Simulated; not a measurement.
# Collinear magnetic orders of CrClO

Does CrClO prefer parallel or opposed moments?

Method: PBEsol with U = 2.1 eV on Cr d; plane-wave spin-polarised DFT, collinear, default PAW files, self-consistent single point.

Most raw output is cut from this account.

## 1. The structure

It takes space group Pmmn (No. 59, orthorhombic). Conventional cell: a = 3.190 Å, b = 3.867 Å, c = 7.952 Å, α = 90.00°, β = 90.00°, γ = 90.00°. Nearest to Cr lie 4 O at 1.98 to 2.03 Å and 2 Cl at 2.32 Å. Nearest to Cl lie 2 Cr at 2.32 Å. Nearest to O lie 4 Cr at 1.98 to 2.03 Å. Farther neighbours and most contacts between anions are not listed.

## 2. Order 1, typed as ferro ++

A self-consistent run from these starting moments shows which magnetic state they lead to.

All moments start parallel, the simplest order.

The input, input.yaml:

```yaml
crystal:
  lattice:
    - [3.19007562, 0.0, 0.0]
    - [0.0, 3.86656054, 0.0]
    - [0.0, 0.0, 7.95246044]
  atoms:
    - { symbol: Cr, position: [0.0, 0.0, 0.10604032], spin: 3.0 }
    - { symbol: Cr, position: [0.5, 0.5, 0.89395968], spin: 3.0 }
    - { symbol: Cl, position: [0.0, 0.5, 0.68142194] }
    - { symbol: Cl, position: [0.5, 0.0, 0.31857806] }
    - { symbol: O, position: [0.5, 0.0, 0.9478179] }
    - { symbol: O, position: [0.0, 0.5, 0.0521821] }
magnetization:
  spin_polarized: true
kpoints:
  mp_grid: { grid: [10, 8, 4] }
hamiltonian:
  xc: pbesol
  hubbard:
    sites: [{ species: Cr, l: d, u_eff: 2.1 }]
    projectors: ortho-atomic
scf:
  occupations: { method: fermi_dirac, width: 0.1 }
checkpoint:
  write: ground.run
  compress: false
  write_wavefunctions: false
  write_every: 100000
```

Started as:

```
dft run input.yaml --threads 4 --pin off --max-ram 8192MiB --backend cpu --events-out ev --progress --plain --runs-dir out
```

Run time: 10 s. Hardware: 4 threads of Intel Xeon Platinum 8488C (Sapphire Rapids), shared host; peak memory 0.84 GiB.

Site moment by atom:

```tsv
atom	site moment (μB)
Cr1	2.46
Cr2	2.46
Cl3	-0.02
Cl4	-0.02
O5	-0.04
O6	-0.04
```

The run ends ferromagnetic, with moments up to 2.46 μB.

## 3. Order 2, typed as antiferro +−

Now an order with opposed moments, at the same cutoff and smearing.

To compare like with like, the orbital state of the lowest run so far is carried over.

The input, input.yaml:

```yaml
crystal:
  lattice:
    - [3.19007562, 0.0, 0.0]
    - [0.0, 3.86656054, 0.0]
    - [0.0, 0.0, 7.95246044]
  atoms:
    - { symbol: Cr, position: [0.0, 0.0, 0.10604032], spin: 3.0 }
    - { symbol: Cr, position: [0.5, 0.5, 0.89395968], spin: -3.0 }
    - { symbol: Cl, position: [0.0, 0.5, 0.68142194] }
    - { symbol: Cl, position: [0.5, 0.0, 0.31857806] }
    - { symbol: O, position: [0.5, 0.0, 0.9478179] }
    - { symbol: O, position: [0.0, 0.5, 0.0521821] }
magnetization:
  spin_polarized: true
kpoints:
  mp_grid: { grid: [10, 8, 4] }
hamiltonian:
  xc: pbesol
  hubbard:
    occupation_matrices:
      a0_more:
        matrix:
          - [0.8574, 0.0, 0.0, -0.2529, 0.0]
          - [0.0, 0.3838, 0.0, 0.0, 0.0]
          - [0.0, 0.0, 0.9764, 0.0, 0.0]
          - [-0.2529, 0.0, 0.0, 0.4876, 0.0]
          - [0.0, 0.0, 0.0, 0.0, 0.9854]
      a0_less:
        matrix:
          - [0.1131, 0.0, 0.0, 0.0545, 0.0]
          - [0.0, 0.2453, 0.0, 0.0, 0.0]
          - [0.0, 0.0, 0.0934, 0.0, 0.0]
          - [0.0545, 0.0, 0.0, 0.2026, 0.0]
          - [0.0, 0.0, 0.0, 0.0, 0.0891]
      a1_more:
        matrix:
          - [0.8574, 0.0, 0.0, -0.2529, 0.0]
          - [0.0, 0.3838, 0.0, 0.0, 0.0]
          - [0.0, 0.0, 0.9764, 0.0, 0.0]
          - [-0.2529, 0.0, 0.0, 0.4876, 0.0]
          - [0.0, 0.0, 0.0, 0.0, 0.9854]
      a1_less:
        matrix:
          - [0.1131, 0.0, 0.0, 0.0545, 0.0]
          - [0.0, 0.2453, 0.0, 0.0, 0.0]
          - [0.0, 0.0, 0.0934, 0.0, 0.0]
          - [0.0545, 0.0, 0.0, 0.2026, 0.0]
          - [0.0, 0.0, 0.0, 0.0, 0.0891]
    sites:
      - { site: 0, l: d, u_eff: 2.1, starting_ns: [{ spin: up, occupation_matrix: a0_more }, { spin: down, occupation_matrix: a0_less }] }
      - { site: 1, l: d, u_eff: 2.1, starting_ns: [{ spin: up, occupation_matrix: a1_less }, { spin: down, occupation_matrix: a1_more }] }
    projectors: ortho-atomic
scf:
  occupations: { method: fermi_dirac, width: 0.1 }
  lower_state_search: "off"
checkpoint:
  write: ground.run
  compress: false
  write_wavefunctions: false
  write_every: 100000
```

The job ended after 15 s (4 threads; peak memory 0.85 GiB).

Site moment by atom:

```tsv
atom	site moment (μB)
Cr1	2.42
Cr2	-2.42
Cl3	0.02
Cl4	-0.02
O5	-0.01
O6	0.01
```

The run ends antiferromagnetic, with moments up to 2.42 μB, 5.68 meV an atom above the first run in free energy.

## 4. Order 3, typed as antiferro q=(1/2,1/2,0) +−+−

Wavevectors q are in fractions of the reciprocal vectors of the first cell as typed.

The shells start from the occupation matrices of the lowest run so far, in the hope that the orders share one orbital state.

This order needs a doubled cell of 12 atoms.

input.yaml, as its differences from that of step 3:

```diff
@@ -2,4 +2,4 @@
   lattice:
-    - [3.19007562, 0.0, 0.0]
-    - [0.0, 3.86656054, 0.0]
+    - [6.38015124, 0.0, 0.0]
+    - [3.19007562, 3.86656054, 0.0]
     - [0.0, 0.0, 7.95246044]
@@ -7,7 +7,13 @@
     - { symbol: Cr, position: [0.0, 0.0, 0.10604032], spin: 3.0 }
+    - { symbol: Cr, position: [0.5, 0.0, 0.10604032], spin: -3.0 }
+    - { symbol: Cr, position: [0.0, 0.5, 0.89395968], spin: 3.0 }
     - { symbol: Cr, position: [0.5, 0.5, 0.89395968], spin: -3.0 }
-    - { symbol: Cl, position: [0.0, 0.5, 0.68142194] }
-    - { symbol: Cl, position: [0.5, 0.0, 0.31857806] }
-    - { symbol: O, position: [0.5, 0.0, 0.9478179] }
-    - { symbol: O, position: [0.0, 0.5, 0.0521821] }
+    - { symbol: Cl, position: [0.75, 0.5, 0.68142194] }
+    - { symbol: Cl, position: [0.25, 0.5, 0.68142194] }
+    - { symbol: Cl, position: [0.25, 0.0, 0.31857806] }
+    - { symbol: Cl, position: [0.75, 0.0, 0.31857806] }
+    - { symbol: O, position: [0.25, 0.0, 0.9478179] }
+    - { symbol: O, position: [0.75, 0.0, 0.9478179] }
+    - { symbol: O, position: [0.75, 0.5, 0.0521821] }
+    - { symbol: O, position: [0.25, 0.5, 0.0521821] }
 magnetization:
@@ -15,3 +21,3 @@
 kpoints:
-  mp_grid: { grid: [10, 8, 4] }
+  mp_grid: { grid: [6, 8, 4] }
 hamiltonian:
@@ -50,3 +56,5 @@
       - { site: 0, l: d, u_eff: 2.1, starting_ns: [{ spin: up, occupation_matrix: a0_more }, { spin: down, occupation_matrix: a0_less }] }
-      - { site: 1, l: d, u_eff: 2.1, starting_ns: [{ spin: up, occupation_matrix: a1_less }, { spin: down, occupation_matrix: a1_more }] }
+      - { site: 1, l: d, u_eff: 2.1, starting_ns: [{ spin: up, occupation_matrix: a0_less }, { spin: down, occupation_matrix: a0_more }] }
+      - { site: 2, l: d, u_eff: 2.1, starting_ns: [{ spin: up, occupation_matrix: a1_more }, { spin: down, occupation_matrix: a1_less }] }
+      - { site: 3, l: d, u_eff: 2.1, starting_ns: [{ spin: up, occupation_matrix: a1_less }, { spin: down, occupation_matrix: a1_more }] }
     projectors: ortho-atomic
```

Wall time 45 s (4 threads); peak memory 2 GiB.

Site moment by atom:

```tsv
atom	site moment (μB)
Cr1	2.40
Cr2	-2.40
Cr3	2.40
Cr4	-2.40
Cl5	0.00
Cl6	0.00
Cl7	0.00
Cl8	0.00
O9	0.00
O10	0.00
O11	0.00
O12	0.00
```

The run ends antiferromagnetic, with moments up to 2.40 μB, 13.2 meV an atom above the first run in free energy.

## 5. Run 4 (antiferro q=(0,1/2,0) +−+−)

The density is converged from the given moments; the state reached depends on that start.

To compare like with like, the orbital state of the lowest run so far is carried over.

This order needs a doubled cell of 12 atoms.

This run holds the same structure in another cell (a 6.380 → 3.190 Å, b 5.013 → 7.733 Å, γ 50.5 → 90.0°).

input.yaml, the sections that differ from step 4:

```yaml
crystal:
  lattice:
    - [3.19007562, 0.0, 0.0]
    - [0.0, 7.73312108, 0.0]
    - [0.0, 0.0, 7.95246044]
  atoms:
    - { symbol: Cr, position: [0.0, 0.0, 0.10604032], spin: 3.0 }
    - { symbol: Cr, position: [0.0, 0.5, 0.10604032], spin: -3.0 }
    - { symbol: Cr, position: [0.5, 0.25, 0.89395968], spin: 3.0 }
    - { symbol: Cr, position: [0.5, 0.75, 0.89395968], spin: -3.0 }
    - { symbol: Cl, position: [0.0, 0.25, 0.68142194] }
    - { symbol: Cl, position: [0.0, 0.75, 0.68142194] }
    - { symbol: Cl, position: [0.5, 0.0, 0.31857806] }
    - { symbol: Cl, position: [0.5, 0.5, 0.31857806] }
    - { symbol: O, position: [0.5, 0.0, 0.9478179] }
    - { symbol: O, position: [0.5, 0.5, 0.9478179] }
    - { symbol: O, position: [0.0, 0.25, 0.0521821] }
    - { symbol: O, position: [0.0, 0.75, 0.0521821] }
kpoints:
  mp_grid: { grid: [10, 4, 4] }
# magnetization, hamiltonian, scf, checkpoint: as in step 4
```

Wall time 13 s (4 threads); peak memory 1.6 GiB.

The run ends antiferromagnetic, with moments up to 2.41 μB, 12.2 meV an atom above the first run in free energy.

## 6. Start 5: antiferro q=(1/2,0,0) +−+−

The shells start from the occupation matrices of the lowest run so far, in the hope that the orders share one orbital state.

The cell is doubled to 12 atoms to hold this order.

This run holds the same structure in another cell (a 3.190 → 6.380 Å, b 7.733 → 3.867 Å).

input.yaml, the sections that differ from step 5:

```yaml
crystal:
  lattice:
    - [6.38015124, 0.0, 0.0]
    - [0.0, 3.86656054, 0.0]
    - [0.0, 0.0, 7.95246044]
  atoms:
    - { symbol: Cr, position: [0.0, 0.0, 0.10604032], spin: 3.0 }
    - { symbol: Cr, position: [0.5, 0.0, 0.10604032], spin: -3.0 }
    - { symbol: Cr, position: [0.25, 0.5, 0.89395968], spin: 3.0 }
    - { symbol: Cr, position: [0.75, 0.5, 0.89395968], spin: -3.0 }
    - { symbol: Cl, position: [0.0, 0.5, 0.68142194] }
    - { symbol: Cl, position: [0.5, 0.5, 0.68142194] }
    - { symbol: Cl, position: [0.25, 0.0, 0.31857806] }
    - { symbol: Cl, position: [0.75, 0.0, 0.31857806] }
    - { symbol: O, position: [0.25, 0.0, 0.9478179] }
    - { symbol: O, position: [0.75, 0.0, 0.9478179] }
    - { symbol: O, position: [0.0, 0.5, 0.0521821] }
    - { symbol: O, position: [0.5, 0.5, 0.0521821] }
kpoints:
  mp_grid: { grid: [5, 8, 4] }
# magnetization, hamiltonian, scf, checkpoint: as in step 5
```

It took 33 s on 4 threads; peak memory 1.6 GiB; 2.1 min of CPU time.

The run ends antiferromagnetic, with moments up to 2.43 μB, 4.05 meV an atom above the first run in free energy.

## 7. Ranking

Lowest of the starts tried; no proof of the ground state. Ranking, by row:

```tsv
typed order	final state	order kept	energy over the lowest (meV an atom)	energy (meV a magnetic atom)	largest moment (μB)	net moment (μB a cell)	atoms
ferro ++	ferromagnetic	yes	0	0	2.456	6	6
antiferro q=(1/2,0,0) +-+-	antiferromagnetic	yes	4.046	12.14	2.425	0	12
antiferro +-	antiferromagnetic	yes	5.685	17.05	2.422	0	6
antiferro q=(0,1/2,0) +-+-	antiferromagnetic	yes	12.19	36.55	2.411	0	12
antiferro q=(1/2,1/2,0) +-+-	antiferromagnetic	yes	13.22	39.65	2.396	0	12
```

## 8. Do the couplings give these energies?

Couplings from a run on the lowest state (constrained moments), the nearest shells, then any above a tenth of the largest J:

```tsv
pair	distance (Å)	mean J (meV)	range within the shell (meV)
Cr–Cr	3.02	2.47	0
Cr–Cr	3.19	1.20	0
Cr–Cr	3.87	7.30	0
Cr–Cr	5.01	0.0152	0
Cr–Cr	5.43	0.00439	0
Cr–Cr	6.25	0.0149	0
Cr–Cr	6.38	-0.346	0
Cr–Cr	6.75	0.0101	0
```

With E = −Σ J e·e over ordered pairs, summed pair by pair out to 11.63 Å, the orders cost (meV a magnetic atom):

```tsv
typed order	self-consistent	from the couplings
ferro ++	0.0	0.0
antiferro q=(1/2,0,0) +-+-	12.1	15.0
antiferro +-	17.1	20.1
antiferro q=(0,1/2,0) +-+-	36.6	39.3
antiferro q=(1/2,1/2,0) +-+-	39.7	44.1
```

## 9. Outcome

```json
{
  "lowest state found": "ferromagnetic (typed ferro ++)",
  "largest site moment in that state": "2.46 μB",
  "net moment a cell in that state": "6 μB",
  "next state": "antiferromagnetic, 12.1 meV a magnetic atom higher"
}
```

In words: Of the runs that finished, the ferromagnetic state from the start «ferro ++» lies lowest, with moments up to 2.46 μB, 12 meV a magnetic atom below the next, an antiferromagnetic state. The moments on Cr change by no more than 3 % between the orders, so they keep their size. The couplings rank the orders as the self-consistent runs do; the largest miss is 4.47 meV, on an order at 39.7 meV.

**Limits.** The k meshes of the cells are not all equivalent, which blurs small differences. Only 5 distinct end states were reached, which is no proof of the ground state: further patterns and wavevectors are not in the ranking. The cell is a computed entry of a database, at its computed volume; whether it is the phase that this substance takes at low temperature was not checked, so the results belong to this structure alone.

[Logs and program files are shortened in this print: banners, set-up blocks, solver, clock and traceback lines can be left out without a mark of their own.]

[Logs are printed without paths, hosts, clocks, repeated set-up lines and the standing remarks that a program may print on its own settings, such as how far it seeks lower states.]

[Hosts, paths, dates, database ids (printed as entryN), source tags and the programs' standing remarks are cut or masked in the printed files.]

[Where a cell is said to come from a database of computed structures, the database is the Materials Project.]
